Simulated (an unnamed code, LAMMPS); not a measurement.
# Li+ TFSI- in dimethyl carbonate at 350 K (140 atoms) in motion

Aim: follow Li+ TFSI- in dimethyl carbonate at 350 K (140 atoms) for a short time with forces from DFT, then look at structure and electrons in the last frame.

Main program and level: unnamed code; Kohn-Sham DFT, RPBE+D3(BJ), PAW (set soft_2), plane waves.

Report form: the programs' logs are mostly left out.

## (1) Set-up

The cell holds 140 atoms: 2 N, 4 S, 35 O, 31 C, 12 F, 54 H and 2 Li. Its edges and angles: a = 12.082 Å, b = 12.082 Å, c = 12.082 Å, α = 90.0°, β = 90.0°, γ = 90.0°. 9 dimethyl carbonate, 2 Li+, 2 TFSI- placed at random, at 1.3 g/cm³; overlaps pushed apart, then 10 ps at 550 K with Joung-Cheatham ions (J. Phys. Chem. B 112, 9020 (2008)); MMFF94 bonds, angles, torsions, charges and radii (Halgren, J. Comput. Chem. 17, 490 (1996)) in harmonic and 12-6 forms; charges of ions scaled by 0.8. Snapshot after 30 ps at 350 K and fixed volume.

Limits known from the start: The network of contacts between molecules at the start is that of the classical potential that made the cell, and needn't be the one that DFT or experiment would give. The density was typed from a rule of thumb and may lie off the real one at this temperature. Sampling is at Γ alone, for a cell whose shortest periodic width is 12 Å.

## (2) Making the structure

A classical potential supplies the starting structure, since it reaches far longer times than DFT.

This step: classical MD, Joung-Cheatham ions (J. Phys. Chem. B 112, 9020 (2008)); MMFF94 bonds, angles, torsions, charges and radii (Halgren, J. Comput. Chem. 17, 490 (1996)) in harmonic and 12-6 forms; charges of ions scaled by 0.8 (LAMMPS 22 Jul 2025 - Update 4).

in.lmp

```
# Li+ TFSI- in dimethyl carbonate
units real
atom_style full
boundary p p p
bond_style harmonic
angle_style harmonic
dihedral_style opls
improper_style harmonic
special_bonds lj 0 0 0.5 coul 0 0 0.75
read_data data.lmp
neigh_modify delay 0 every 1 check yes one 4000
comm_modify cutoff 12.0
timestep 0.5
thermo_style custom step time temp pe press density
thermo_modify norm yes
# push overlapping molecules apart
pair_style soft 2.6
pair_coeff * * 0.0
variable a equal ramp(1,60)
fix ad all adapt 1 pair soft a * * v_a
velocity all create 550 22756 mom yes dist gaussian
fix lim all nve/limit 0.03
fix lan all langevin 550 550 50 22757 zero yes
thermo 1000
run 3000 post no
unfix ad
pair_style lj/cut/coul/long 9.0
pair_modify mix arithmetic tail yes
pair_coeff 1 1 0.0721 3.5530   # N
pair_coeff 2 2 0.2681 3.4180   # S
pair_coeff 3 3 0.0763 3.0960   # O
pair_coeff 4 4 0.0678 3.3680   # C
pair_coeff 5 5 0.0801 2.5590   # F
pair_coeff 6 6 0.0763 3.0430   # O
# [... 22 lines left out ...]
compute msd all msd com yes
thermo 7500
fix md all nvt temp 350 350 100
run 30000 post no
print "== T350: mean square displacement over the hold $(c_msd[4]:%.2f) A^2"
unfix md
uncompute msd
write_dump all custom T350.dump id type xs ys zs modify sort id
```

Run with:

```bash
$ lmp -in in.lmp -log none -nocite
```

The input also reads data.lmp (atoms, bonds and types; not printed here).

## (3) Single point at the start

The forces at the start show how far the geometry lies from a minimum of this functional.

input.yaml

```yaml
crystal:
  lattice:
    - [12.08162, 0.0, 0.0]
    - [0.0, 12.08162, 0.0]
    - [0.0, 0.0, 12.08162]
  atoms:
    - { symbol: "N", position: [0.62845, 0.8013, 0.78248] }
    - { symbol: S, position: [0.60828, 0.92716, 0.80548] }
    - { symbol: O, position: [0.56414, 0.99174, 0.71254] }
    - { symbol: O, position: [0.6925, 0.9902, 0.86072] }
    - { symbol: C, position: [0.49302, 0.9156, 0.89409] }
    - { symbol: F, position: [0.40328, 0.8748, 0.8306] }
    - { symbol: F, position: [0.51616, 0.84034, 0.98215] }
    - { symbol: F, position: [0.45489, 0.01307, 0.93551] }
    - { symbol: S, position: [0.74099, 0.789, 0.71436] }
    - { symbol: O, position: [0.75921, 0.67932, 0.67113] }
    - { symbol: O, position: [0.7663, 0.87254, 0.63266] }
    - { symbol: C, position: [0.84764, 0.80269, 0.81926] }
    - { symbol: F, position: [0.92879, 0.72473, 0.8068] }
    - { symbol: F, position: [0.80529, 0.78942, 0.9197] }
    - { symbol: F, position: [0.89646, 0.89755, 0.81638] }
    - { symbol: "N", position: [0.03802, 0.09011, 0.14914] }
    - { symbol: S, position: [0.97592, 0.17752, 0.07626] }
    - { symbol: O, position: [0.0437, 0.27196, 0.05036] }
    - { symbol: O, position: [0.86543, 0.19358, 0.11948] }
    - { symbol: C, position: [0.95898, 0.09743, 0.95439] }
    - { symbol: F, position: [0.06066, 0.08207, 0.90832] }
    - { symbol: F, position: [0.91993, 0.99772, 0.97887] }
    - { symbol: F, position: [0.89045, 0.13726, 0.87614] }
    - { symbol: S, position: [0.05768, 0.14174, 0.26462] }
    - { symbol: O, position: [0.08563, 0.25872, 0.25618] }
    - { symbol: O, position: [0.97577, 0.11208, 0.34516] }
    - { symbol: C, position: [0.18844, 0.07063, 0.30166] }
    - { symbol: F, position: [0.24479, 0.03098, 0.2101] }
    - { symbol: F, position: [0.17254, 0.99124, 0.38173] }
    - { symbol: F, position: [0.26244, 0.14063, 0.34455] }
    - { symbol: C, position: [0.29782, 0.21648, 0.92769] }
    - { symbol: O, position: [0.39842, 0.27234, 0.89296] }
    [... 102 atom lines left out ...]
    - { symbol: H, position: [0.06416, 0.80091, 0.02196] }
    - { symbol: H, position: [0.20319, 0.68742, 0.62692] }
    - { symbol: H, position: [0.11912, 0.77, 0.53096] }
    - { symbol: H, position: [0.05173, 0.67535, 0.61288] }
    - { symbol: Li, position: [0.74051, 0.01374, 0.53821] }
    - { symbol: Li, position: [0.0658, 0.3935, 0.15042] }
kpoints:
  mp_grid: { grid: [1, 1, 1] }
hamiltonian:
  xc: rpbe
  dispersion: d3bj
scf:
  occupations: { method: fermi_dirac, width: 0.025 }
output:
  forces: true
```

Run with:

```bash
$ dft run input.yaml --threads 4 --pin off --max-ram 8192MiB --backend cpu --events-out ev --progress --plain --runs-dir out
```

The job ended after 22 s (4 threads of Arm Neoverse V1, shared host; peak memory 2.2 GiB; 79 s of CPU time).

Numbers from this run:

| Quantity | Value |
| --- | --- |
| free energy | -43132.7436 eV |
| free energy per atom | -308.0910 eV/atom |
| SCF cycles | 11 |
| r.m.s. force component | 1 eV/Å |
| longest force | 4.895 eV/Å |
| Fermi energy | 1.503 eV |

The r.m.s. force component of 1.0 eV/Å sets the starting point.

Neighbours are counted within 1.34 Å (H-C), 1.73 Å (O-C), 1.88 Å (O-S), 2.52 Å (O-Li), 1.62 Å (C-F), 2.21 Å (C-S), 1.98 Å (S-N).

Length of the force by element and coordination:

```
element  coordination  atoms  mean length of the force (eV/Å)  spread  least   most
      C           all     31                             2.18   0.951  0.853   4.90
      C             3      9                             2.03   0.760  0.853   3.30
      C             4     22                             2.24    1.01  0.931   4.90
      F           all     12                             1.32   0.445  0.504   2.15
      H           all     54                             1.10   0.607  0.254   3.34
     Li           all      2                             0.57  0.0882  0.482  0.658
     Li             4      1                            0.658       0  0.658  0.658
     Li             5      1                            0.482       0  0.482  0.482
      N           all      2                             1.46   0.176   1.29   1.64
      O           all     35                             1.58   0.746  0.558   3.62
      O             1      8                             1.37   0.532  0.558   2.08
      O             2     27                             1.64   0.788  0.637   3.62
      S           all      4                             2.11    1.25  0.608   4.08
```

## (4) Dynamics at 350 K

A Nosé–Hoover thermostat steers the temperature while disturbing the dynamics little. The time step is 0.5 fs, short enough for the stretching of bonds to hydrogen.

input.yaml, as its differences from that of step 3:

```diff
@@ -16 +16,8 @@
   forces: true
+md:
+  timestep: 0.5
+  n_steps: 190
+  ensemble: nvt_nose_hoover
+  temperature: 350
+  initial_velocities: maxwell_boltzmann
+  seed: 1319
```

Run time: 35 min. Hardware: 4 threads; peak memory 2.4 GiB; 2.3 h of CPU time.

The program notes that it switched symmetry off.

Rows from the run:

```
time (fs)  T (K)  potential (meV/atom)  conserved (meV/atom)
      0.0    350                   0.0                  0.00
      6.5    397                  -6.0                 -0.02
     12.5    375                  -3.3                 -0.01
     19.0    373                  -3.1                  0.00
     25.5    365                  -2.1                  0.01
     31.5    382                  -4.5                 -0.01
     38.0    367                  -2.6                  0.00
     44.5    374                  -3.7                  0.00
     50.5    405                  -8.0                  0.01
     57.0    400                  -7.7                  0.00
     63.5    377                  -5.1                 -0.02
     69.5    377                  -5.4                 -0.01
     76.0    399                  -8.7                 -0.01
     82.5    403                  -9.7                 -0.01
     88.5    365                  -5.4                  0.00
     95.0    370                  -6.5                  0.00
```

Mean square displacement from the first frame to the last: N 0.13 Å², S 0.10 Å², O 0.18 Å², C 0.17 Å², F 0.21 Å², H 0.99 Å², Li 0.14 Å².

The mean square displacement by time lag:

```
time lag (fs)   C (Å²)   F (Å²)   H (Å²)  Li (Å²)   N (Å²)   O (Å²)   S (Å²)
          0.5   1.9e-5   1.6e-5   2.2e-4   2.8e-5   1.5e-5   1.5e-5   1.0e-5
          2.0   3.0e-4   2.6e-4  0.00343   4.4e-4   2.5e-4   2.5e-4   1.7e-4
          4.0  0.00116  0.00103   0.0119  0.00176   9.7e-4   9.7e-4   6.6e-4
          8.0  0.00405  0.00398   0.0315  0.00682  0.00370  0.00364  0.00249
         10.0  0.00585  0.00608   0.0408   0.0104  0.00557  0.00546  0.00374
         12.0  0.00779  0.00853   0.0511   0.0146  0.00768  0.00750  0.00516
         14.0  0.00978   0.0113   0.0616   0.0192  0.00995  0.00971  0.00670
         16.0   0.0118   0.0143   0.0703   0.0242   0.0123   0.0121  0.00832
         20.0   0.0157   0.0210   0.0818   0.0348   0.0170   0.0171   0.0117
         22.0   0.0178   0.0246   0.0903   0.0403   0.0192   0.0197   0.0134
         24.0   0.0200   0.0283    0.104   0.0457   0.0214   0.0225   0.0150
         25.5   0.0218   0.0312    0.117   0.0496   0.0230   0.0247   0.0163
         27.5   0.0243   0.0352    0.136   0.0546   0.0250   0.0277   0.0180
         31.5   0.0299   0.0435    0.176   0.0632   0.0290   0.0342   0.0214
         33.5   0.0330   0.0478    0.198   0.0666   0.0310   0.0376   0.0231
         35.5   0.0362   0.0522    0.222   0.0693   0.0332   0.0412   0.0249
         37.5   0.0397   0.0566    0.245   0.0714   0.0355   0.0450   0.0266
         39.5   0.0432   0.0612    0.266   0.0727   0.0379   0.0488   0.0284
         43.5   0.0506   0.0706    0.303   0.0736   0.0435   0.0569   0.0321
         45.5   0.0544   0.0754    0.324   0.0734   0.0467   0.0611   0.0340
         47.5   0.0582   0.0803    0.347   0.0728   0.0501   0.0654   0.0361
```

The drift taken off is the plain mean over atoms, not the centre of mass, so with hydrogen in the cell the heavy atoms' values at short lags are too large.

Over the second half of 95 fs the temperature averages 387 K, falling from about 408 to 372 K (means over the first and last quarter of that half). The conserved energy stays within 0.067 meV/atom, peak to peak. From first frame to last H has the largest mean square displacement, 0.99 Å² at the end; the farthest move is 2.11 Å. The run spans 0.10 ps, too short for its means to be equilibrium values.

## (5) Structure statistics late in the run

The g(r) is a mean over the second half; what follows it is taken at the last frame.

Bonds before and after, by the cutoffs listed below:

```
pair  bonds before  bonds after  mean before (Å)  mean after (Å)  spread before (Å)  spread after (Å)
 H-C            54           54            1.099           1.099              0.035             0.034
 O-C            45           45            1.359           1.366              0.081             0.093
 O-S             8            8            1.446           1.440              0.011             0.014
 C-F            12           12            1.360           1.355              0.037             0.036
 C-S             4            4            1.801           1.912              0.036             0.046
 S-N             4            4            1.569           1.571              0.018             0.030
```

Density 1.30 g/cm³, 12.60 Å³ an atom.

Mean of 13 frames. Pair distribution functions g(r), in bins of 0.2 Å:

```
r (Å)  total   H-H   H-O    H-C   H-F   H-S  H-Li
 1.00   1.82  0.00  0.00  10.63  0.00  0.00  0.00
 1.20   1.91  0.00  0.00   8.22  0.00  0.00  0.00
 1.40   1.92  0.00  0.00   0.00  0.00  0.00  0.00
 1.60   0.24  0.44  0.00   0.00  0.00  0.00  0.00
 1.80   1.15  7.31  0.02   0.00  0.00  0.00  0.00
 2.00   0.79  0.61  2.95   0.00  0.04  0.00  0.00
 2.20   0.94  0.15  2.00   0.01  0.37  0.00  0.00
 2.40   0.69  0.41  0.66   0.41  0.95  0.00  0.00
 2.60   0.85  0.41  1.03   0.97  0.80  0.10  0.00
 2.80   0.82  0.66  0.89   0.90  0.91  0.32  0.24
 3.00   0.75  0.56  1.16   0.71  0.60  0.00  0.83
 3.20   0.92  0.72  0.89   1.33  0.87  0.48  2.63
 3.40   0.88  0.81  0.83   1.02  0.57  0.89  1.44
 3.60   0.92  0.95  0.95   0.92  0.99  0.48  1.54
 3.80   1.04  0.82  1.46   1.12  1.03  1.08  2.00
 4.00   1.01  0.93  1.29   1.04  1.25  1.43  1.23
 4.20   1.06  0.96  1.21   0.89  1.25  1.64  1.07
 4.40   1.01  0.95  1.07   0.97  0.98  1.13  1.01
 4.60   1.05  0.98  1.04   1.21  1.16  1.05  1.08
 4.80   1.06  1.11  0.90   1.31  1.11  0.77  1.04
 5.00   1.11  1.22  0.98   1.29  0.99  0.89  1.50
 5.20   1.08  1.16  1.06   1.06  1.00  1.27  0.96
 5.40   1.08  1.05  0.95   1.05  0.83  1.31  1.25
 5.60   1.02  1.08  0.91   1.00  0.90  1.42  0.46
 5.80   0.98  1.06  0.92   0.94  1.02  1.79  0.80
```

Bonds by pair of elements; cutoffs follow the first minimum of g(r), held within bounds set by covalent radii, and pairs that aren't listed don't count as bonded:

```
pair A-B  cutoff (Å)  bonds  mean length (Å)  spread (Å)  shortest (Å)  B about A  A about B
     H-C        1.34     54             1.10       0.034          1.01          1       1.74
     O-C        1.73     45             1.37       0.093          1.19       1.29       1.45
     O-S        1.93      8             1.44       0.014          1.42      0.229          2
    O-Li        2.58      8             2.03       0.064          1.91      0.229          4
     C-F        1.62     12             1.35       0.036          1.29      0.387          1
     C-S        2.21      4             1.91       0.046          1.85      0.129          1
     S-N        2.08      4             1.57        0.03          1.53          1          2
```

The cutoff for O-Li falls short of the minimum of g(r), so counts run low and odd coordinations can be artefacts.

How many atoms have how many bonded neighbours:

```
element  mean   1   2  3   4
      C  3.71   0   0  9  22
      F     1  12   0  0   0
      H     1  54   0  0   0
     Li     4   0   0  0   2
      N     2   0   2  0   0
      O  1.74   9  26  0   0
      S     4   0   0  0   4
```

Bond angles (no mean is given where the spread exceeds 20°):

```
angle  count  mean (°)  spread (°)
H-C-H     54       110         4.6
H-C-O     54       109           4
O-C-O     27       120         8.6
C-O-C     18       117         4.7
F-C-F     12       106         3.2
```

Bond length by coordination (bonds to H left out):

```
element  coordination  atoms  mean bond length (Å)
      C             3      9                  1.31
      C             4     22                  1.47
      O             1      9                  1.37
      O             2     26                  1.48
```

The H-C-H angle averages 110° with a spread of 5°.

(Part 1 of 2 ends here.)

[Logs are printed without paths, hosts, clocks, repeated set-up lines and the standing remarks that a program may print on its own settings, such as how far it seeks lower states.]

[Hosts, paths, dates, database ids (printed as entryN), source tags and the programs' standing remarks are cut or masked in the printed files.]

[The MMFF94 radii named for the starting cell were scaled by 0.96; in molecules described by MMFF94, hydrogen bound to N, O or S took a small fixed 12-6 site in their place.]
